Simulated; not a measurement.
# Relaxing ThTi2O6 (C2/m) (72 atoms)

Aim: bring ThTi2O6 (C2/m) (72 atoms) to a nearby minimum of the energy and see what moves.

Main program and level: unnamed code; Kohn-Sham DFT, PBE, norm-conserving pseudopotentials, plane waves.

### 1. Starting point

The cell holds 72 atoms: 8 Th, 16 Ti and 48 O. Its edges and angles: a = 9.822 Å, b = 7.648 Å, c = 14.072 Å, α = 90.0°, β = 118.8°, γ = 90.0°. It derives from ThTi2O6 (C2/m), repeated 1×2×2. ThTi2O6, space group C2/m, structure from the Crystallography Open Database, 1 x 2 x 2 conventional cells; every coordinate displaced by a Gaussian of 0.02 Å.

Limits known from the start: The Brillouin zone is sampled at Γ only, in a cell whose shortest periodic width is 8 Å. No spin–orbit coupling is included, so levels derived from the heavy atoms are approximate.

### 2. Single point at the start

A single point comes first, to see the forces before anything moves.

File input.yaml:

```yaml
crystal:
  lattice:
    - [9.822, 0.0, 0.0]
    - [0.0, 7.648, 0.0]
    - [-6.78784, 0.0, 12.32665]
  atoms:
    - { symbol: Th, position: [0.99931, 0.00106, 0.99998] }
    - { symbol: Th, position: [0.49982, 0.25036, 0.00113] }
    - { symbol: Ti, position: [0.81807, 0.00042, 0.19456] }
    - { symbol: Ti, position: [0.17416, 0.00078, 0.30264] }
    - { symbol: Ti, position: [0.3213, 0.24901, 0.19379] }
    - { symbol: Ti, position: [0.67748, 0.25011, 0.30226] }
    - { symbol: O, position: [0.79685, 0.24912, 0.20401] }
    - { symbol: O, position: [0.2023, 0.24769, 0.29505] }
    - { symbol: O, position: [0.30454, 0.00217, 0.20637] }
    - { symbol: O, position: [0.7007, 0.00078, 0.29388] }
    - { symbol: O, position: [0.97324, 0.99493, 0.15606] }
    - { symbol: O, position: [0.02387, 0.00099, 0.34052] }
    - { symbol: O, position: [0.47672, 0.24949, 0.15706] }
    - { symbol: O, position: [0.5249, 0.25048, 0.34124] }
    - { symbol: O, position: [0.66227, 0.00066, 0.05921] }
    - { symbol: O, position: [0.34002, 0.99874, 0.44093] }
    - { symbol: O, position: [0.16368, 0.24949, 0.05727] }
    - { symbol: O, position: [0.83582, 0.24605, 0.43975] }
    - { symbol: Th, position: [0.00021, 0.99632, 0.5006] }
    - { symbol: Th, position: [0.50299, 0.2521, 0.49747] }
    - { symbol: Ti, position: [0.81399, 0.00062, 0.69369] }
    - { symbol: Ti, position: [0.17976, 0.00181, 0.80346] }
    - { symbol: Ti, position: [0.3197, 0.25092, 0.69746] }
    - { symbol: Ti, position: [0.67717, 0.25095, 0.80348] }
    - { symbol: O, position: [0.79393, 0.2499, 0.70429] }
    - { symbol: O, position: [0.19943, 0.25019, 0.79105] }
    - { symbol: O, position: [0.29501, 0.99501, 0.7039] }
    - { symbol: O, position: [0.70252, 0.99865, 0.79248] }
    - { symbol: O, position: [0.97343, 0.99968, 0.65845] }
    - { symbol: O, position: [0.02354, 0.99776, 0.84112] }
    - { symbol: O, position: [0.47258, 0.25051, 0.65766] }
    - { symbol: O, position: [0.52356, 0.25195, 0.84252] }
    - { symbol: O, position: [0.65599, 0.99763, 0.5557] }
    - { symbol: O, position: [0.34162, 0.99779, 0.94279] }
    - { symbol: O, position: [0.16403, 0.25041, 0.55941] }
    - { symbol: O, position: [0.8413, 0.25311, 0.94232] }
    - { symbol: Th, position: [0.00017, 0.49921, 0.99999] }
    - { symbol: Th, position: [0.49965, 0.75308, 0.00169] }
    - { symbol: Ti, position: [0.82354, 0.49801, 0.1972] }
    - { symbol: Ti, position: [0.17906, 0.49908, 0.30373] }
    - { symbol: Ti, position: [0.32363, 0.7483, 0.19611] }
    - { symbol: Ti, position: [0.67862, 0.74661, 0.30482] }
    - { symbol: O, position: [0.79455, 0.75167, 0.20692] }
    - { symbol: O, position: [0.19947, 0.74878, 0.2942] }
    - { symbol: O, position: [0.2993, 0.50006, 0.2075] }
    - { symbol: O, position: [0.70201, 0.49761, 0.29315] }
    - { symbol: O, position: [0.97397, 0.50297, 0.15639] }
    - { symbol: O, position: [0.03024, 0.50762, 0.34456] }
    - { symbol: O, position: [0.4777, 0.74629, 0.15873] }
    - { symbol: O, position: [0.52441, 0.7523, 0.34329] }
    - { symbol: O, position: [0.66203, 0.49514, 0.05721] }
    - { symbol: O, position: [0.34385, 0.50311, 0.44303] }
    - { symbol: O, position: [0.15882, 0.75085, 0.05734] }
    - { symbol: O, position: [0.83853, 0.74993, 0.44072] }
    - { symbol: Th, position: [0.99551, 0.49374, 0.4976] }
    - { symbol: Th, position: [0.50066, 0.752, 0.50162] }
    - { symbol: Ti, position: [0.82134, 0.49335, 0.69822] }
    - { symbol: Ti, position: [0.17831, 0.50195, 0.80246] }
    - { symbol: Ti, position: [0.32083, 0.75121, 0.69677] }
    - { symbol: Ti, position: [0.67807, 0.74938, 0.79858] }
    - { symbol: O, position: [0.79629, 0.75367, 0.70397] }
    - { symbol: O, position: [0.20159, 0.7502, 0.79714] }
    - { symbol: O, position: [0.29531, 0.50055, 0.70573] }
    - { symbol: O, position: [0.70366, 0.50487, 0.7957] }
    - { symbol: O, position: [0.97276, 0.50194, 0.65673] }
    - { symbol: O, position: [0.02637, 0.50178, 0.84429] }
    - { symbol: O, position: [0.47617, 0.74781, 0.65692] }
    - { symbol: O, position: [0.52678, 0.75042, 0.84117] }
    - { symbol: O, position: [0.66256, 0.50428, 0.56046] }
    - { symbol: O, position: [0.33738, 0.50058, 0.94235] }
    - { symbol: O, position: [0.16086, 0.7517, 0.55864] }
    - { symbol: O, position: [0.83968, 0.7531, 0.94316] }
kpoints:
  mp_grid: { grid: [1, 1, 1] }
hamiltonian:
  xc: pbe
  pseudopotentials: { kind: nc, accuracy: standard }
scf:
  occupations: { method: fixed }
output:
  forces: true
```

Started as:

```sh
$ dft run input.yaml --threads 8 --pin off --max-ram 15872MiB --backend cpu --events-out ev --progress --plain --runs-dir out
```

Numbers of over 12 decimals in the logs are rounded to 6 here.

What it wrote:

```text
Engine: dft, x86_64-unknown-linux-gnu
Pseudopotentials: kind: nc
Pseudopotential: Th, nc, valence charge 22, recommended cutoff 950 eV (normal), Th.nc.paw
Pseudopotential: Ti, nc, valence charge 12, recommended cutoff 1142.878222 eV (normal), Ti.nc.paw (PseudoDojo's, or run here from an input of PseudoDojo's; its table is named by hamiltonian.pseudopotentials.accuracy)
Pseudopotential: O, nc, valence charge 6, recommended cutoff 1142.878222 eV (normal), O.nc.paw (PseudoDojo's, or run here from an input of PseudoDojo's; its table is named by hamiltonian.pseudopotentials.accuracy)
[... 5 lines on functional and potentials left out ...]
Crystal: 72 atoms, lattice volume = 925.961 Å³
Basis set: ecut = 1142.878222 eV, 81139 PW (Γ), exchange–correlation on 240×180×320 points (8 copies of the dense FFT grid, shifted against one another)
Bands: 400, of which v1, the nominal top of the filled ones, is band 328 counted from 1 (327 counted from 0)
Symmetry: 1 space group operations
Space group: P1 (ITA 1), of the structure as read, at distance tolerance 9.7e-5 Å
k-points: 1
[... 3 lines on functional and potentials left out ...]
Initial density: superposition of atomic densities (chi_scale 0.1, normalization cell, long waves kept (reshape's long-wave potential 0.11 eV rms))
Initial wavefunctions: pseudopotential atomic-orbital guess
Functional: x = pbe(κ = 0.804, μ = 0.219515), c = pbe(β = 0.066725)
SCF iter   1: F=—  HF=-85371.696217 eV  |F-HF|=—  |Δ(HF+E_count)|=         —  Δρ=1.00e-1  dr2=1.84e2  ethr=3.10e-3  ⟨swp⟩=5.0  Hψ=1298  notcnv=0  defer=57
preconditioner: auto → Resta (q_TF=auto, 2.576 Å⁻¹)  ε∞=8.4  [insulator: Δε(μ)=1.094 eV  Ē_g=9.352 eV  n_scr=262 (ndim 8)  ℏωp=25.4 eV  f_vac=0.001  ε∞_Penn≈8.4]
SCF iter   2: F=—  HF=-85342.124699 eV  |F-HF|=—  |Δ(HF+E_count)|=    2.96e1  Δρ=4.02e-2  dr2=1.76e1  ethr=3.10e-3  ⟨swp⟩=7.0  Hψ=964  notcnv=0  defer=65
SCF iter   3: F=—  HF=-85338.591113 eV  |F-HF|=—  |Δ(HF+E_count)|=    3.53e0  Δρ=2.34e-2  dr2=5.56e0  ethr=2.69e-3  ⟨swp⟩=2.0  Hψ=542  notcnv=0  defer=68
SCF iter   4: F=—  HF=-85337.827492 eV  |F-HF|=—  |Δ(HF+E_count)|=   7.64e-1  Δρ=1.04e-2  dr2=1.65e0  ethr=8.47e-4  ⟨swp⟩=4.0  Hψ=703  notcnv=0  defer=69
SCF iter   5: F=—  HF=-85337.687456 eV  |F-HF|=—  |Δ(HF+E_count)|=   1.40e-1  Δρ=4.03e-3  dr2=1.81e-1  ethr=2.51e-4  ⟨swp⟩=2.0  Hψ=537  notcnv=0  defer=69
SCF iter   6: F=—  HF=-85337.767605 eV  |F-HF|=—  |Δ(HF+E_count)|=   8.01e-2  Δρ=2.56e-3  dr2=6.07e-2  ethr=2.76e-5  ⟨swp⟩=5.0  Hψ=1281  notcnv=0  defer=70
SCF iter   7: F=—  HF=-85337.784985 eV  |F-HF|=—  |Δ(HF+E_count)|=   1.74e-2  Δρ=8.57e-4  dr2=7.30e-3  ethr=9.25e-6  ⟨swp⟩=5.0  Hψ=544  notcnv=0  defer=70
SCF iter   8: F=—  HF=-85337.791403 eV  |F-HF|=—  |Δ(HF+E_count)|=   6.42e-3  Δρ=2.84e-4  dr2=6.41e-4  ethr=1.11e-6  ⟨swp⟩=3.0  Hψ=553  notcnv=0  defer=70
SCF iter   9: F=—  HF=-85337.791887 eV  |F-HF|=—  |Δ(HF+E_count)|=   4.84e-4  Δρ=2.03e-4  dr2=3.07e-4  ethr=9.77e-8  ⟨swp⟩=3.0  Hψ=632  notcnv=0  defer=69
SCF iter  10: F=—  HF=-85337.791861 eV  |F-HF|=—  |Δ(HF+E_count)|=   2.58e-5  Δρ=4.46e-5  dr2=1.63e-5  ethr=4.68e-8  ⟨swp⟩=2.0  Hψ=534  notcnv=0  defer=69
SCF iter  11: F=—  HF=-85337.795845 eV  |F-HF|=—  |Δ(HF+E_count)|=   3.98e-3  Δρ=2.04e-5  dr2=3.64e-6  ethr=2.49e-9  ⟨swp⟩=3.0  Hψ=692  notcnv=0  defer=69
SCF iter  12: F=—  HF=-85337.795846 eV  |F-HF|=—  |Δ(HF+E_count)|=   7.66e-7  Δρ=1.02e-5  dr2=8.80e-7  ethr=5.54e-10  ⟨swp⟩=2.0  Hψ=549  notcnv=0  defer=69
SCF iter  13: F=-85337.795846 eV  HF=-85337.795846 eV  |F-HF|=1.22e-8  |Δ(HF+E_count)|=   2.07e-7  Δρ=2.97e-6  dr2=9.59e-8  ethr=1.52e-11  ⟨swp⟩=6.0  Hψ=2114  notcnv=0
SCF 1 converged in 13 iterations: F = -85337.795846 eV  dr2 = 9.59e-8
SCF converged after 13 iterations
Free energy (F): -85337.795846 eV
Harris-Foulkes:  -85337.795846 eV  (|F-HF|=1.22e-8)
Internal energy: -85337.795846 eV  (E = F + TS)
E sigma→0 (E₀):  -85337.795846 eV
Fermi energy:    9.467149 eV
--- Per-component energies (eV) ---
  E_band       = -8651.603716
  E_kinetic    = 37883.210505
  E_local      = -69072.828847  (includes V_loc(G=0)·N_el)
  E_nonlocal   = -6027.733367
  E_hartree    = 21519.394339
  E_xc         = -13210.588633
  E_vxc        = -14473.035405  (∫ρ·V_xc dr)
  E_ewald      = -56429.249843
  E_smearing   = -0.000000  (= −TS)
  E_closure    = 0.000000  (closes the sum)
  Σ components = -85337.795846   (vs F -85337.795846, Δ=0.00e0)
--- Forces (eV/Å), atoms counted from 1 ---
  atom   1  Th     0.05334214    -0.62842984    -0.30183509
  atom   2  Th     0.06814089     0.35993497    -0.14802995
  atom   3  Ti     1.65325607    -0.35278010     1.50428052
  atom   4  Ti    -0.54162310    -0.39340614    -0.39335221
  atom   5  Ti     1.17080008    -0.18485357     1.16470948
  atom   6  Ti    -1.39541054    -0.48958576    -0.93625723
  atom   7  O     -1.58928659     0.28381159     0.52588355
  atom   8  O      1.68902411     0.41773835    -0.46803325
  atom   9  O     -1.89127717    -0.33279120     0.26044142
  atom  10  O      1.71108659    -0.24422622    -0.40042412
  atom  11  O      1.04146734     0.15242858    -1.07926618
  atom  12  O     -1.59546544     0.06396672     1.57905028
  atom  13  O      1.05724801     0.07185833    -1.23312904
  atom  14  O     -1.09010596     0.11649229     1.26274162
[...]
atom  71  O     -1.03200066    -0.39552703    -1.45404259
  atom  72  O      0.81373487    -0.09809131     0.48994051
  max |Σ_I F_I| component: 5.03e-5 eV/Å
```

Elapsed: 19 s, on 8 threads of Intel Xeon at 2.60GHz (Ice Lake), shared host; peak memory 4.3 GiB.

The run gave:

| Item | Value |
| --- | --- |
| free energy | -85337.7958 eV |
| free energy per atom | -1185.2472 eV/atom |
| SCF cycles | 13 |
| r.m.s. force component | 0.9361 eV/Å |
| longest force | 2.644 eV/Å |
| Fermi energy | 9.467 eV |

The r.m.s. force component of 0.94 eV/Å sets the starting point.

Neighbours are counted within 2.64 Å (O-Ti), 3.18 Å (O-Th).

Length of the force by element and coordination:

```csv
element,coordination,atoms,mean length of the force (eV/Å),spread,least,most
O,all,48,1.65,0.350,0.844,2.28
O,3,32,1.56,0.382,0.844,2.28
O,4,16,1.84,0.157,1.58,2.21
Th,all,8,0.616,0.233,0.187,0.973
Ti,all,16,1.67,0.521,0.776,2.64
```

### 3. Relaxation

With the cell held, the atoms are moved downhill towards a nearby minimum.

input.yaml: that of step 2 with these lines changed.

```diff
@@ -16 +16,4 @@
   forces: true
+relax:
+  f_tol: 0.03
+  max_steps: 60
```

What it wrote:

```text
[...]
Crystal: 72 atoms, lattice volume = 925.961 Å³
Basis set: ecut = 1142.878222 eV, 81139 PW (Γ), exchange–correlation on 240×180×320 points (8 copies of the dense FFT grid, shifted against one another)
Bands: 400, of which v1, the nominal top of the filled ones, is band 328 counted from 1 (327 counted from 0)
Symmetry: 1 space group operations
[...]
k-points: 1
[...]
SCF iter   1: F=—  HF=-85371.696219 eV  |F-HF|=—  |Δ(HF+E_count)|=         —  Δρ=1.00e-1  dr2=1.84e2  ethr=3.10e-3  ⟨swp⟩=5.0  Hψ=1298  notcnv=0  defer=57
[...]
SCF iter  10: F=-85337.795835 eV  HF=-85337.795838 eV  |F-HF|=3.00e-6  |Δ(HF+E_count)|=   8.24e-6  Δρ=4.87e-5  dr2=2.11e-5  ethr=3.43e-9  ⟨swp⟩=6.0  Hψ=2067  notcnv=0
SCF 1 converged in 10 iterations: F = -85337.795835 eV  dr2 = 2.11e-5
relax step   1: F+E_penalty+E_count = -85337.79583517 eV  Δ(F+E_penalty+E_count) = +0.000e0 eV  max|allowed force component| = 2.229e0 eV/Å  Δτ_max = 0.0000 Å  (10 SCF iters, dr2 threshold 2.25e-5 eV, accepted)
[...]
relax step   2: F+E_penalty+E_count = -85341.11868566 eV  Δ(F+E_penalty+E_count) = -3.323e0 eV  max|allowed force component| = 1.493e0 eV/Å  Δτ_max = 0.1580 Å  (7 SCF iters, dr2 threshold 1.00e-4 eV, accepted)
[...]
relax step   3: F+E_penalty+E_count = -85341.59523751 eV  Δ(F+E_penalty+E_count) = -4.766e-1 eV  max|allowed force component| = 1.342e0 eV/Å  Δτ_max = 0.1690 Å  (7 SCF iters, dr2 threshold 1.00e-4 eV, accepted)
relax step   4: F+E_penalty+E_count = -85342.05916855 eV  Δ(F+E_penalty+E_count) = -4.639e-1 eV  max|allowed force component| = 1.379e-1 eV/Å  Δτ_max = 0.0943 Å  (7 SCF iters, dr2 threshold 1.00e-4 eV, accepted)
relax step   5: F+E_penalty+E_count = -85342.06815101 eV  Δ(F+E_penalty+E_count) = -8.982e-3 eV  max|allowed force component| = 1.835e-2 eV/Å  Δτ_max = 0.0185 Å  (7 SCF iters, dr2 threshold 1.19e-6 eV, accepted)
[...]
relax step   6: F+E_penalty+E_count = -85342.06815127 eV  Δ(F+E_penalty+E_count) = -2.598e-7 eV  max|allowed force component| = 1.836e-2 eV/Å  Δτ_max = 0.0000 Å  (4 SCF iters, accepted)
SCF converged after 4 iterations
Free energy (F): -85342.068151 eV
[...]
Internal energy: -85342.068151 eV  (E = F + TS)
E sigma→0 (E₀):  -85342.068151 eV
Fermi energy:    9.297794 eV
[...]
--- Forces (eV/Å), atoms counted from 1 ---
  atom   1  Th     0.00261792     0.00216623     0.00119231
  atom   2  Th     0.00067363    -0.00106204    -0.00050360
  atom   3  Ti     0.00493559     0.00351014    -0.01557988
  atom   4  Ti    -0.00449085    -0.00010398     0.00819093
  atom   5  Ti     0.00473231     0.00074932    -0.00875024
  atom   6  Ti    -0.00422693    -0.00120233     0.00502642
  atom   7  O      0.00504743    -0.00137164    -0.00234933
  atom   8  O     -0.00641131     0.00008354     0.00300233
  atom   9  O      0.00676003    -0.00033333    -0.00732308
  atom  10  O     -0.00350985     0.00092853     0.00121271
  atom  11  O     -0.00288876     0.00028297     0.00476984
  atom  12  O     -0.00090669     0.00036139    -0.00237623
  atom  13  O      0.00013899     0.00169416     0.00724580
  atom  14  O      0.00497071     0.00195130    -0.00551514
[...]
atom  71  O     -0.00114407    -0.00041899     0.00146635
  atom  72  O      0.00029736     0.00260277    -0.00106880
  max |Σ_I F_I| component: 2.59e-5 eV/Å
--- Relaxed structure (6 steps of the walk, 6 accepted, 0 SCFs on fresh bases) ---
  F+E_penalty+E_count = -85342.06815127 eV   max|allowed force component| = 1.836e-2 eV/Å
  atoms:
    - { symbol: Th, position: [0.999485, 7.04591425867321e-5, 0.999707] }
    - { symbol: Th, position: [0.500297, 0.249981, -2.2326473004421983e-5] }
    - { symbol: Ti, position: [0.822909, -0.000177585, 0.195118] }
    - { symbol: Ti, position: [0.176565, 0.00017996, 0.304433] }
[...]
- { symbol: O, position: [0.843157, 0.750099, 0.946381] }
```

It took 71 s on 8 threads; peak memory 4.3 GiB; 8.5 min of CPU time.

Relaxation path:

```csv
step,energy less that of the first step (eV),largest force component (eV/Å)
1,0.0000,2.2289
2,-3.3229,1.4927
3,-3.7994,1.3420
4,-4.2633,0.1379
5,-4.2723,0.0184
6,-4.2723,0.0184
```

The atoms that moved most (Å):

```csv
atom,dx,dy,dz,length
O9,-0.236,-0.016,-0.073,0.248
O44,0.199,0.010,0.063,0.209
O26,0.176,-0.002,0.096,0.201
O62,0.198,-0.002,0.026,0.200
O45,-0.176,0.000,-0.087,0.196
O10,0.184,-0.006,0.064,0.195
O8,0.177,0.018,0.051,0.185
O7,-0.178,0.007,-0.048,0.184
```

The relaxation changed the energy by -59.3 meV/atom, and atoms moved by 0.10 Å r.m.s., 0.25 Å at most.

### 4. Local order after relaxation

Bonds before and after, by the cutoffs listed below:

```csv
pair,bonds before,bonds after,mean before (Å),mean after (Å),spread before (Å),spread after (Å)
O-Ti,96,96,1.966,1.976,0.132,0.094
O-Th,64,64,2.507,2.451,0.263,0.213
```

Density 6.08 g/cm³, 12.86 Å³ an atom.

Pair distribution functions g(r), in bins of 0.2 Å:

```csv
r (Å),total,O-O,O-Ti,O-Th,Ti-Ti,Ti-Th,Th-Th
1.80,1.29,0.00,4.37,0.00,0.00,0.00,0.00
2.00,1.70,0.00,5.72,0.00,0.00,0.00,0.00
2.20,0.51,0.00,1.70,0.00,0.00,0.00,0.00
2.40,1.45,0.42,0.00,8.50,0.00,0.00,0.00
2.60,1.48,3.33,0.00,0.00,0.00,0.00,0.00
2.80,0.58,0.67,0.00,1.93,0.00,0.00,0.00
3.00,1.14,2.28,0.00,0.00,2.52,0.00,0.00
3.20,0.89,1.50,0.00,0.00,4.57,0.00,0.00
3.40,0.59,1.32,0.00,0.00,0.00,0.00,0.00
3.60,0.69,0.00,1.14,0.00,0.00,7.20,0.00
3.80,1.32,1.39,0.00,1.08,3.15,6.29,6.30
4.00,1.22,0.83,2.90,0.00,0.00,0.00,0.00
4.20,0.77,0.00,1.70,1.76,0.00,0.00,0.00
4.40,1.29,0.78,2.43,1.53,0.00,0.00,0.00
4.60,0.91,1.32,0.36,1.50,0.00,0.00,0.00
4.80,1.42,0.50,1.99,3.42,1.94,0.00,0.00
5.00,0.62,0.98,0.62,0.00,0.00,0.00,0.00
5.20,1.23,2.03,0.29,0.00,3.31,0.00,6.60
5.40,1.62,1.90,0.26,2.11,1.62,6.27,0.00
5.60,0.18,0.24,0.00,0.51,0.00,0.00,0.00
5.80,0.74,0.46,1.37,0.89,0.00,0.00,0.00
6.00,1.11,1.44,0.86,1.25,0.62,0.00,0.00
6.20,0.98,0.86,1.01,0.80,1.17,2.38,0.00
6.40,0.86,0.95,1.12,0.00,0.00,2.19,0.00
6.60,1.04,1.28,1.05,0.00,2.10,0.00,4.20
6.80,1.04,0.77,1.00,2.01,0.00,2.04,0.00
7.00,1.19,0.95,1.73,1.23,0.94,0.00,1.86
7.20,0.98,0.17,1.77,1.79,1.34,0.90,0.00
```

Bonds by pair of elements; cutoffs follow the first minimum of g(r), held within bounds set by covalent radii, and pairs that aren't listed don't count as bonded:

```csv
pair A-B,cutoff (Å),bonds,mean length (Å),spread (Å),shortest (Å),B about A,A about B
O-Ti,2.64,96,1.98,0.094,1.85,2,6
O-Th,3.18,64,2.45,0.213,2.31,1.33,8
```

How many atoms have how many bonded neighbours:

```csv
element,mean,3,4,6,8
O,3.33,32,16,0,0
Th,8,0,0,0,8
Ti,6,0,0,16,0
```

Bond angles, per cent of each kind in bins of 5°:

```csv
angle (°),O-Ti-O,O-Th-O,Th-O-Ti,Ti-O-Ti,Th-O-Th
60–65,0.0,21.4,0.0,0.0,0.0
65–70,0.0,0.0,0.0,0.0,0.0
70–75,0.0,7.1,0.0,0.0,0.0
75–80,22.5,0.0,0.0,0.0,0.0
80–85,4.2,0.0,0.0,0.0,0.0
85–90,13.3,14.3,0.0,0.0,0.0
90–95,12.9,14.3,0.0,0.0,0.0
95–100,7.1,0.0,42.9,0.0,0.0
100–105,13.3,0.0,0.0,75.0,0.0
105–110,6.7,7.1,0.0,0.0,100.0
110–115,0.0,0.0,0.0,0.0,0.0
115–120,0.0,21.4,42.9,0.0,0.0
120–125,0.0,0.0,0.0,0.0,0.0
125–130,0.0,0.0,0.0,0.0,0.0
130–135,0.0,0.0,0.0,0.0,0.0
135–140,0.0,0.0,14.3,0.0,0.0
140–145,0.0,0.0,0.0,0.0,0.0
145–150,0.0,0.0,0.0,0.0,0.0
150–155,6.7,0.0,0.0,25.0,0.0
155–160,6.7,0.0,0.0,0.0,0.0
160–165,0.0,0.0,0.0,0.0,0.0
165–170,0.0,0.0,0.0,0.0,0.0
170–175,6.7,0.0,0.0,0.0,0.0
175–180,0.0,14.3,0.0,0.0,0.0
```

Bond angles (no mean is given where the spread exceeds 20°):

```csv
angle,count,mean (°),spread (°)
O-Ti-O,240,-,-
O-Th-O,224,-,-
Th-O-Ti,112,111,14.8
Ti-O-Ti,64,-,-
Th-O-Th,16,110,0
```

Bond length by coordination (bonds to H left out):

```csv
element,coordination,atoms,mean bond length (Å)
O,3,32,2.13
O,4,16,2.22
```

First main peaks of g(r), for some of the pairs, lie near 2.64 Å (O-O), 1.97 Å (O-Ti), 2.33 Å (O-Th), 3.12 Å (Ti-Ti), 3.58 Å (Ti-Th) and 3.83 Å (Th-Th). By these cutoffs 67 % of O atoms have 3, all Th atoms have 8 and all Ti atoms have 6 bonded neighbours.

(Part 1 of 2 ends here.)

[Logs are printed without paths, hosts, clocks, repeated set-up lines and the standing remarks that a program may print on its own settings, such as how far it seeks lower states.]

[Hosts, paths, dates, database ids (printed as entryN), source tags and the programs' standing remarks are cut or masked in the printed files.]
